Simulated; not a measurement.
# Angle-resolved view of trilayer T-VS2, part 2 of 2

Wanted: the bands by layer, the work function or ionisation potential, and valence spectra of trilayer T-VS2.

DFT, LDA, plane-wave PAW, default files, scalar-relativistic.

So far, work function, upper face (eV): step 3 (relaxation) 5.74.

## Step 4: Layer-resolved bands, DOS and potential (continued)

Maxima picked by a test of local sharpness, so broad peaks and shoulders can be missing; peaks within 0.45 eV of a curve's cut are left out. Valence peaks, by row:

```csv
photon energy (eV),binding energy (eV),height (% of the maximum within 13 eV),main shell,its share (%)
21.2,6,51.1,S 3p,65.2
21.2,5.3,38.48,S 3p,67.36
21.2,4.7,39.51,S 3p,57.54
21.2,3.5,86.69,V 3d,53.12
21.2,2.85,100,V 3d,58.84
21.2,1.65,48.5,S 3p,53.06
21.2,1.1,35.98,V 3d,59.38
21.2,0.25,60.58,V 3d,85.06
100,12.5,37.31,S 3s,63.25
100,6,40.48,V 3d,50.8
100,5.3,35.42,S 3p,54.04
100,4.75,38.99,V 3d,54.37
100,3.5,83.86,V 3d,65.75
100,2.85,100,V 3d,71.19
100,1.65,45.69,V 3d,59.23
100,1.1,36.43,V 3d,71.3
100,0.25,67.93,V 3d,90.73
1487,12.5,100,S 3s,96.56
1487,6,29.9,S 3p,79.83
1487,5.3,21.35,S 3p,78.99
1487,4.7,20.74,S 3p,71.01
1487,3.55,40.11,S 3p,68.7
1487,2.85,42.08,S 3p,66.08
1487,1.7,23.32,S 3p,73.93
1487,0.3,16.05,V 3d,52.43
2150,12.5,100,S 3s,97.53
2150,6,22.79,S 3p,78.85
2150,5.3,16.21,S 3p,77.51
2150,3.55,29.97,S 3p,68.81
2150,2.85,30.93,S 3p,67.3
2150,1.7,17.39,S 3p,74.09
2150,0.3,10.83,V 3d,44.26
9252,12.5,100,S 3s,98.76
9252,6.05,8.767,S 3p,59.78
9252,3.95,11.3,S 3p,48.1
9252,3.55,11.44,S 3p,51.97
9252,2.85,11.12,S 3p,54.01
```

The planar mean, electrostatic potential oscillates, so the rows of the table below give means over windows of 1.78 Å about each position, cut where the curve ends. Its maxima inside the range that stand out by 2 % of the span (Å: eV): 8.8: -6.77, 10.4: -7.59, 12.2: 2.54, 14.1: -7.42, 15.6: -7.42, 17.5: 2.54, 19.3: -7.59, 20.9: -6.77. Its minima: 8.2: -9.08, 9.7: -10.7, 11.0: -9.41, 13.5: -9.41, 14.9: -10.8, 16.2: -9.41, 18.7: -9.41, 20.1: -10.7, 21.5: -9.08.

From the Fermi level. Table of planar mean, electrostatic potential by z; means over each step:

z (Å), planar mean, electrostatic potential (eV) and a bar from the least value:
```
     0.89        5.7 ##############################
     2.67        5.7 ##############################
     4.45        5.7 ##############################
     6.23        5.3 #############################
     8.01       -5.6 #######
     9.79       -9.1 
    11.57       -3.9 ###########
    13.35       -6.5 #####
    15.13       -9.2 
    16.91       -3.4 ############
    18.69       -7.1 ####
    20.47       -9.0 
    22.25       -1.7 ###############
    24.03        5.6 ##############################
    25.81        5.7 ##############################
    27.59        5.7 ##############################
    29.37        5.7 ##############################
```

The intensity has structure finer than the step of the table below, so its rows give means over 0.5 eV, whole bins alone (the curve runs from -17.5 to 1.38 eV). Peaks (eV: height): S K-beta -3.52: 100.0; S K-beta, E along x -3.02: 97.9; S K-beta, E along y -3.02: 97.9; S K-beta, E along z -6.03: 75.3, -3.73: 119; S L2,3 -12.53: 99.8.

Shapes are the site's partial DOS without matrix elements, which overweights lines from ligand s bands. Intensity against emission energy less the core level's binding energy, zero at the Fermi level; means over each step; values in % of the unpolarised maximum:

```csv
emission energy less the core level's binding energy (eV),S K-beta,"S K-beta, E along x","S K-beta, E along y","S K-beta, E along z","S L2,3",V L-alpha
-17.0,0.385,0.381,0.381,0.392,0.110,0.130
-16.5,0.457,0.453,0.453,0.464,0.167,0.154
-16.0,0.599,0.594,0.594,0.609,0.743,0.197
-15.5,0.950,0.949,0.949,0.950,4.88,0.307
-15.0,1.59,1.64,1.64,1.49,10.2,0.587
-14.5,2.45,2.55,2.55,2.24,16.3,1.17
-14.0,3.43,3.59,3.59,3.11,26.7,2.53
-13.5,4.38,4.55,4.55,4.05,46.4,6.05
-13.0,4.87,4.77,4.77,5.06,78.5,13.0
-12.5,4.10,3.58,3.58,5.15,92.5,15.9
-12.0,2.39,2.02,2.02,3.13,31.9,6.08
-11.5,1.49,1.38,1.38,1.71,1.71,1.21
-11.0,1.36,1.32,1.32,1.45,0.468,0.606
-10.5,1.47,1.45,1.45,1.52,0.263,0.489
-10.0,1.71,1.69,1.69,1.74,0.173,0.474
-9.5,2.09,2.08,2.08,2.10,0.125,0.512
-9.0,2.69,2.69,2.69,2.69,0.0962,0.599
-8.5,3.71,3.73,3.73,3.69,0.0790,0.760
-8.0,5.82,5.85,5.85,5.75,0.0704,1.10
-7.5,11.9,12.0,12.0,11.7,0.112,2.48
-7.0,28.6,29.4,29.4,26.9,0.507,8.77
-6.5,52.9,53.6,53.6,51.5,1.29,18.7
-6.0,70.9,70.7,70.7,71.4,2.18,28.6
-5.5,66.5,74.0,74.0,51.7,1.80,23.9
-5.0,64.9,70.4,70.4,53.8,2.63,28.1
-4.5,70.4,66.8,66.8,77.5,3.00,34.5
-4.0,88.9,78.8,78.8,109,4.27,59.3
-3.5,99.2,91.7,91.7,114,4.55,84.8
-3.0,97.9,96.8,96.8,100,4.07,95.4
-2.5,89.1,84.0,84.0,99.4,3.83,70.6
-2.0,74.0,67.8,67.8,86.3,2.89,46.8
-1.5,57.4,55.7,55.7,60.7,1.64,42.9
-1.0,40.2,39.9,39.9,40.7,0.795,46.0
-0.5,28.4,26.6,26.6,31.7,0.960,70.1
0.0,16.7,14.9,14.9,19.7,0.600,51.0
0.5,7.17,6.50,6.50,8.17,0.0424,7.96
1.0,4.02,3.75,3.75,4.46,0.0200,2.67
```

Window up to 2.1 eV. Shell moments, by row:

```csv
element,shell,occupied states an atom,centre of occupied part (eV),rms width of occupied part (eV),centre up to the window's top (eV),rms width up to the window's top (eV)
S,3s,1.784,-12.13,2.992,-11.96,3.318
S,3p,4.295,-3.928,2.209,-3.285,2.667
V,4s,0.4849,-11.05,4.42,-10.19,5.307
V,4p*,0.3156,-4.113,3.351,-3.191,3.621
V,3d,4.03,-3.402,2.948,-1.241,3.158
```

Shapes are the site's partial DOS without matrix elements, which overweights lines from ligand s bands. Emission peaks, by row:

```csv
line,energy (eV),height (%)
S K-beta,-6,73.05
S K-beta,-3.5,100
"S K-beta, E along x",-13.15,4.919
"S K-beta, E along x",-5.35,75.42
"S K-beta, E along x",-3,98.01
"S K-beta, E along y",-13.15,4.919
"S K-beta, E along y",-5.35,75.42
"S K-beta, E along y",-3,98.01
"S K-beta, E along z",-6.05,75.28
"S K-beta, E along z",-3.7,119.5
"S K-beta, E along z",-2.6,101
"S L2,3",-12.55,100
V L-alpha,-12.6,17.64
V L-alpha,-6,30.66
V L-alpha,-2.9,100
V L-alpha,-0.3,82.44
```

Recipe: projected DOS times atomic cross section and asymmetry factor (unpolarised light, 45° from the beam), occupied states only, Fermi edge at 20 K, a Lorentzian width of 0.1 eV growing by 0 eV per eV of binding energy, and a resolution of 0.1 eV. Each atom is damped by exp[−depth/(λ cos θ)], θ = 45° from the normal, λ from the universal curve. Curves are cut 10 eV under the photon energy, above any shell that the free atom's threshold puts out of reach, or at the lower edge of the window: 11.2 eV at 21.2 eV, 17.6 eV at 100 eV, 17.6 eV at 1486.7 eV, 17.6 eV at 2150 eV and 17.6 eV at 9251.7 eV. A star in tables and legends marks shells that hold the states left over by the projection (1.3 % of the filled ones), a stand-in for orbitals that the files don't project on. Matrix elements of the solid and inelastic losses aren't modelled, nor non-dipole terms, which matter above 3 keV.

How the area divides among the shells (%):

```csv
shell,21.2 eV,100 eV,1486.7 eV,2150 eV,9251.7 eV
S 3s,0.0,10.4,51.3,59.5,82.3
S 3p,48.6,30.0,36.8,31.6,12.5
V 4s,0.1,0.3,1.8,2.2,4.2
V 3d,51.2,59.2,9.8,6.4,0.8
```

Cross sections used, in Mb an electron:

```csv
shell,21.2 eV,100 eV,1486.7 eV,2150 eV,9251.7 eV
S 3s,-,0.12,9.8e-4,4.3e-4,1.0e-5
S 3p,1.1,0.13,2.5e-4,8.0e-5,5.0e-7
V 4s,0.075,0.024,2.5e-4,1.2e-4,3.8e-6
V 3d,2.0,0.54,1.4e-4,3.3e-5,6.8e-8
```

Regions along c: top from 19.4 to 25.6 Å, middle from 12.6 to 17.1 Å.

States with weight above 0.08 nearest the zero at K of the zone, within the window kept, -7.2 to 2.4 eV (levels that the program groups as degenerate share a row):

```csv
E (eV),"weight, total","weight, top","weight, middle",spin
0.78,2.00,0.44,0.96,down
0.78,2.00,0.44,0.96,up
1.09,2.00,0.79,0.20,down
1.09,2.00,0.79,0.20,up
1.11,1.00,0.01,0.96,down
1.11,1.00,0.01,0.96,up
1.18,1.00,0.46,0.00,down
1.18,1.00,0.46,0.00,up
1.19,1.00,0.44,0.03,down
1.19,1.00,0.44,0.03,up
```

States with weight above 0.08 nearest the zero at Γ of the zone, within the window kept, -7.2 to 2.4 eV (levels that the program groups as degenerate share a row):

```csv
E (eV),"weight, total","weight, top","weight, middle",spin
-0.27,1.00,0.29,0.29,down
-0.27,1.00,0.29,0.29,up
-0.16,2.00,0.04,1.91,down
-0.16,2.00,0.04,1.91,up
-0.09,2.00,0.90,0.00,down
-0.09,2.00,0.90,0.00,up
-0.09,2.00,0.87,0.09,down
-0.09,2.00,0.87,0.09,up
0.41,2.00,0.12,1.41,up
0.41,2.00,0.12,1.41,down
```

The largest force component on a free atom is 0.140 eV/Å. The relaxation held a dispersion term that this run leaves out, so the two needn't agree; the term doesn't enter the levels. The starting moments died away, so the state found is non-magnetic. At the Fermi level the DOS is 5.15 states/eV a cell, and on the broadened curves V 3d holds 70 % of the total there.

## Step 5: Density and potential on the grid

The density, the localisation function and the potential are written on the grid, to look at the bonding.

Input file input.yaml:

```yaml
crystal:
  lattice:
    - [3.0544115931, 0.0, 0.0]
    - [-1.5272057965, 2.6451980332, 0.0]
    - [0.0, 0.0, 29.7066214663]
  atoms:
    - { symbol: S, position: [0.3333333333, 0.6666666667, 0.7261557498] }
    - { symbol: V, position: [0.0, 0.0, 0.6761685325], spin: 2.0 }
    - { symbol: S, position: [0.6666666667, 0.3333333333, 0.6275494365] }
    - { symbol: S, position: [0.3333333333, 0.6666666667, 0.5490462918] }
    - { symbol: V, position: [0.0, 0.0, 0.5], spin: 2.0 }
    - { symbol: S, position: [0.6666666667, 0.3333333333, 0.4509537082] }
    - { symbol: S, position: [0.3333333333, 0.6666666667, 0.3724505635] }
    - { symbol: V, position: [0.0, 0.0, 0.3238314675], spin: 2.0 }
    - { symbol: S, position: [0.6666666667, 0.3333333333, 0.2738442502] }
magnetization:
  spin_polarized: true
kpoints:
  mp_grid: { grid: [18, 18, 1] }
scf:
  occupations: { method: fermi_dirac, width: 0.05 }
  n_extra_bands: 9
hamiltonian:
  xc: lda
  pseudopotentials: { kind: paw }
output:
  forces: true
  write_density: true
  write_potential: true
  elf: true
  volumetric_format: npy
```

Command:

```
$ dft run input.yaml --threads 4 --pin off --max-ram 8192MiB --backend cpu --events-out ev --progress --plain --runs-dir out
```

Wall time 19 s (4 threads of Arm Neoverse V2, shared host); peak memory 1.1 GiB; 76 s of CPU time.

Electrostatic potential energy in the ca plane at fractional y = 0.000, with atoms of V within 0.2 Å of it. With pseudopotentials it is smooth inside the atoms' cores, unlike the true potential.

Values in eV, 5 rows by 16 columns, each cell a mean:
```
  9   9   9   9   9   9   8   4 -21 -19   5   8   6 -15 -24   2
  9   9   9   9   9   9   7   1  -3  -3   1   6   1  -2  -5   0
  9   9   9   9   9   9   6  -3   3   2  -4   5  -3   1   3  -3
  9   9   9   9   9   9   7   2 -10  -8   3   7   3  -6 -13   2
  9   9   9   9   9   9   9   4 -23 -21   5   8   6 -17 -24   1
```
Columns run along c (16.0 Å, from fractional 0.03 to 0.57 of the cell; values clipped at the 3rd and 97th percentile), rows up along a (3.1 Å). Atoms in or near the plane, at fractional coordinates: V at (0.50, 0.00), V at (0.32, 0.00).

Valence density in the ca plane at fractional y = 0.000, with atoms of V within 0.2 Å of it. It is the smooth field of the valence electrons, not physical close to the nuclei.

Values in units of 1e0 e/Å³, 5 rows by 16 columns, each cell a mean:
```
0.0 0.0 0.0 0.0 0.0 0.0 0.1 0.2 4.2 3.4 0.2 0.1 0.2 2.2 5.4 0.3
0.0 0.0 0.0 0.0 0.0 0.0 0.1 0.4 0.5 0.5 0.4 0.2 0.4 0.4 0.5 0.5
0.0 0.0 0.0 0.0 0.0 0.0 0.2 0.6 0.3 0.4 0.6 0.2 0.5 0.4 0.3 0.6
0.0 0.0 0.0 0.0 0.0 0.0 0.1 0.4 0.9 0.8 0.3 0.1 0.3 0.6 1.1 0.4
0.0 0.0 0.0 0.0 0.0 0.0 0.0 0.2 6.2 4.9 0.2 0.1 0.1 3.2 7.9 0.3
```
Columns run along c (16.0 Å, from fractional 0.03 to 0.57 of the cell), rows up along a (3.1 Å). Atoms in or near the plane, at fractional coordinates: V at (0.50, 0.00), V at (0.32, 0.00).

ELF in the ca plane at fractional y = 0.000, with atoms of V within 0.2 Å of it. It is the smooth field of the valence electrons, not physical close to the nuclei.

Ten even steps from '0' (0.00) to '9' (0.79), each cell a mean:
```
00000000000000000001223899512200012226997222
00000000000000000235652465246520135633563356
00000000000000013589985212589852379973113799
00000000000000025899998534799973489996336999
00000000000000014799997323699962389985225899
00000000000000001367873222368741257852222588
00000000000000000013432787324310023325885234
00000000000000000001114989512100001127998211
```
Columns run along c (16.0 Å, from fractional 0.03 to 0.57 of the cell), rows up along a (3.1 Å). Atoms in or near the plane, at fractional coordinates: V at (0.50, 0.00), V at (0.32, 0.00).

## Step 6: Outcome

| Property | Result |
| --- | --- |
| work function | 5.72 eV |
| V 3d centre of the filled part above −10 eV, from the plotted curve, middle | -2.82 eV |

The Fermi level of trilayer T-VS2 lies 5.72 eV below the vacuum. At 21.2 eV the valence spectrum has its highest listed peaks within 10.8 eV at 0.2 eV (V 3d), 1.6 eV (S 3p), 2.9 eV (V 3d), 3.5 eV (V 3d) and 6.0 eV (S 3p). At 1486.7 eV the valence spectrum has its highest listed peaks within 13 eV at 2.9 eV (S 3p), 3.5 eV (S 3p), 6.0 eV (S 3p) and 12.5 eV (S 3s). The shell named is the one with most of the intensity, cross sections included, not always the one with most states there. In the main run, from 1486.7 eV towards hard X-rays the S 3s share grows by 31 points, as its cross section falls more slowly with photon energy than those of the shells it gains on. The structure comes from a computed Materials Project entry, not from a measurement. Small or evenly spaced maxima in the DOS and spectra can be ripples of the k-mesh.

[Logs are printed without paths, hosts, clocks, repeated set-up lines and the standing remarks that a program may print on its own settings, such as how far it seeks lower states.]

[Hosts, paths, dates, database ids (printed as entryN), source tags and the programs' standing remarks are cut or masked in the printed files.]

[Maps of the electrostatic potential energy from the program leave out the sawtooth potential of an applied field or a dipole correction, so their vacuum need not be flat; work functions include it.]
